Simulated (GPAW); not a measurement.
# A GW chain in GPAW: GaN (F-43m), part 2 of 2

Aim: the G0W0 gap of GaN (F-43m) on PBE, step by step.

GPAW 26.7.0; PBE and many-body steps on it, plane waves. Known limits of the many-body steps: not at the basis limit; no spin-orbit coupling.

So far. Step 3 (Bands along the symmetry lines): The gap is 1.804 eV, as in the run before at this level. Step 4 (Empty states on the mesh, 6×6×6 mesh, 350 bands): On this mesh the gap is 1.804 eV.

## (5) Screening and self-energy, 6×6×6 mesh, 158 bands, screening to 210 eV

G0W0 replaces the xc potential by the self-energy, built once from these orbitals. Only a window of levels is corrected, while the sums run over the empty bands that the input names.

This step: G0W0 on PBE, plane waves, PAW.

The input, run.py:

```python
import json
import numpy as np
from gpaw.mpi import world
from gpaw.response.g0w0 import G0W0

gw = G0W0('full.gpw',
    filename='gw',
    kpts=[0],
    bands=(2, 6),
    ecut=210,
    nbands=158,
    integrate_gamma='WS',
    ppa=True)
gw.calculate()
res = {mode: {k: v for k, v in r.items() if k != 'sigma_eskwn'}
       for mode, r in gw.all_results.items()}

if world.rank == 0:
    with open('result.json', 'w') as f:
        json.dump(res, f, default=lambda x: x.tolist())
```

Started as:

```sh
> mpirun -n 4 gpaw python run.py
```

Numbers of over 12 decimals in the logs are rounded to 6 here.

What it wrote:

```text
Using integrator: PointIntegrator
FrequencyGridDescriptor(from 0.000+0.000j to 0.000+27.211j eV, 2 points)
Nonperiodic BCs:  [False False False]
Using integrator: PointIntegrator
FrequencyGridDescriptor(from 0.000+0.000j to 0.000+27.211j eV, 2 points)
Nonperiodic BCs:  [False False False]
  ___  _ _ _
 |   || | | |
 | | || | | |
 |__ ||_____|
 |___|

BZ k-points: Symmetries present (total): 24

  [... matrices ...]
216 k-points: 6 x 6 x 6 Monkhorst-Pack grid + [1/12,1/12,1/12]
16 k-points in the irreducible part of the Brillouin zone
       k-points in crystal coordinates                weights
   0:     0.00000000    0.00000000    0.00000000          1/216
   1:     0.16666667    0.16666667    0.00000000          6/216
   2:     0.16666667    0.16666667    0.16666667          8/216
   3:     0.33333333    0.16666667    0.16666667         12/216
   4:     0.33333333    0.33333333   -0.33333333         12/216
   5:     0.33333333    0.33333333    0.00000000          6/216
   6:     0.33333333    0.33333333    0.16666667         24/216
   7:     0.33333333    0.33333333    0.33333333          8/216
   8:     0.50000000    0.33333333   -0.33333333         24/216
   9:     0.50000000    0.33333333   -0.16666667         12/216
          ...
  15:     0.50000000    0.50000000    0.50000000          4/216

Distributing spins, k-points and bands (1 x 1 x 4) over 4 processes
Number of blocks: 1

Quasi particle states:
k-points (IBZ indices): [0]
Band range: (2, 6)
  [... matrices ...]
Computational parameters:
Plane wave cut-off: 210 eV
Number of bands: 158
Coulomb cutoff: None
Broadening: 0.1 eV

fxc modes: GW
Kernel: RPA
Using Godby-Needs plasmon-pole approximation:
  Fitting energy: i*E0, E0 = 1.000 Hartree
Summing all q:

Calculating screened Coulomb potential
No Coulomb truncation
FrequencyGridDescriptor(from 0.000+0.000j to 0.000+27.211j eV, 2 points)
Removing empty qpoint cache files...

Calculating chi0 body with:
    Ground state adapter containing:
    Number of spins: 1
    Number of kpoints: 216
    Number of irreducible kpoints: 16
    Number of completely occupied states: 4
    Number of partially occupied states: 4
    Occupied states memory: 0.48828125 M / cpu

    Linear response parametrization:
    q_c: [1.3877787807814457e-17, 1.3877787807814457e-17, 1.3877787807814457e-17]
    Number of frequency points: 2
    Planewave cutoff: 210.0
    Number of bands: 158
    Number of planewaves: 169
    Broadening (eta): 1e-06
    comm.size: 4
    kncomm.size: 4
    blockcomm.size: 1

    Memory estimate of potentially large arrays:
        chi0_wGG: 0.871613 M / cpu
Integrating chi0 body.

Symmetries of q_c:
    Direct symmetries (Uq -> q): 24
    Indirect symmetries (TUq -> q): 24
In total 48 allowed symmetries.

  [... matrices ...]
16 groups of equivalent kpoints. 92.592593% reduction.

Integral kind: response function
Integrating chi0 head and wings.

Symmetries of q_c:
    Direct symmetries (Uq -> q): 24
    Indirect symmetries (TUq -> q): 24
In total 48 allowed symmetries.

  [... matrices ...]
16 groups of equivalent kpoints. 92.592593% reduction.

Integral kind: response function wings

Calculating chi0 body with:
    Ground state adapter containing:
    Number of spins: 1
    Number of kpoints: 216
    Number of irreducible kpoints: 16
    Number of completely occupied states: 4
    Number of partially occupied states: 4
[... the further q-points ...]

Results:
f:      Occupation numbers
eps:     KS-eigenvalues [eV]
vxc:     KS vxc [eV]
exx:     Exact exchange [eV]
sigma:   Self-energies [eV]
dsigma:  Self-energy derivatives
Z:       Renormalization factors
qp:      QP-energies [eV]

k-point 0 (0): (0.000, 0.000, 0.000)                GW
band       f     eps     vxc     exx   sigma  dsigma       Z      qp
                                                                   GW
   2   1.000   6.408 -18.997 -22.329   2.409  -0.283   0.779   5.689
   3   1.000   6.408 -18.997 -22.329   2.409  -0.283   0.779   5.689
   4   0.000   8.212 -15.688 -11.478  -3.279  -0.231   0.812   8.968
   5   0.000  16.801 -13.883  -7.963  -4.659  -0.214   0.824  17.840
```

Elapsed: 82 s, on 4 MPI ranks of Arm Neoverse V1, shared host; peak memory 1 GiB.

This step gave:

```
G0W0 gap on the points computed              : 3.279 eV
least direct G0W0 gap on the computed points : 3.279 eV
Z at the valence top                         : 0.7793
Z at the conduction bottom                   : 0.8121
starting gap on the mesh                     : 1.804 eV
k of the valence top                         : 0, 0, 0
k of the conduction bottom                   : 0, 0, 0
```

The gap on the mesh goes from 1.80 eV to 3.28 eV, a correction of +1.47 eV.

Limits: finite bands, cutoff and mesh; no spin-orbit coupling. v1 is the top filled band, c1 the lowest empty one. Levels before and after the correction, in eV, zero at the valence-band top of each column:

```csv
,conduction bottom,valence top
Kohn-Sham,1.80,0.00
G0W0,3.28,0.00
```

```csv
,level,energy (eV)
Kohn-Sham,Γ v2-v1,0.000
Kohn-Sham,Γ c1,1.804
Kohn-Sham,Γ c2,10.393
G0W0,Γ v2-v1,0.000
G0W0,Γ c1,3.279
G0W0,Γ c2,12.151
```

## (6) Where the time went

Times are wall times on 4 MPI ranks of Arm Neoverse V1, shared host, good to a factor of about two.

```csv
step,time,share,memory (GiB)
ground state,4.8 s,5 %,0.59
bands along the symmetry lines,4.1 s,4 %,0.61
empty states on the mesh,6.1 s,6 %,0.83
screening and self-energy,82 s,85 %,1.0
```

## (7) Results

| Quantity | Value |
| --- | --- |
| PBE gap | 1.80 eV, direct |
| G0W0 gap on the mesh | 3.28 eV |
| GW settings | 6×6×6 mesh, 158 bands, screening to 210 eV, Godby-Needs plasmon pole |
| known limits | not at the basis limit; no spin-orbit coupling |

What this shows: G0W0 moves the gap on the mesh from 1.80 eV to 3.28 eV (+1.47 eV), with Z of 0.78 and 0.81 at the edges. Only 1 of the mesh's irreducible points was corrected, so a valley elsewhere could overtake. The dearest step here is «screening and self-energy». Against experiment, by G0W0@PBE: the direct gap of 3.28 eV lies +0.05 eV from the measured 3.23 eV (exciton, 300 K, on 3C-SiC/Si(001), 2022). An exciton line or allowed optical edge lies below the quasiparticle gap by the binding energy; a forbidden edge can push the onset above it. The calculation has static nuclei and no excitons; a measured gap holds zero-point and thermal motion, which mostly lowers it. Bands and cutoff are finite, so the gap is not at the basis limit. The miss can reach some tenths of an eV and take either sign; the mesh is an error of its own. These stock PAW sets were not made for GW; the filled d or f shell of Ga lies in the frozen core, which bears on start and correction. In the G0W0 run levels were corrected at 1 k point alone, so a gap called «on the mesh» is the least over those, and an edge elsewhere would be missed. The many-body steps are scalar-relativistic: spin-orbit coupling is not in them.

[Paths, hosts, dates, memory and timing lines, banners, echoed tables and standing remarks are left out of the program output.]

[Logs are printed without paths, hosts, clocks, repeated set-up lines and the standing remarks that a program may print on its own settings, such as how far it seeks lower states.]

[Runs of the session that timed out or met a known fault of the program may be left out.]

[Hosts, paths, dates, database ids (printed as entryN), source tags and the programs' standing remarks are cut or masked in the printed files.]
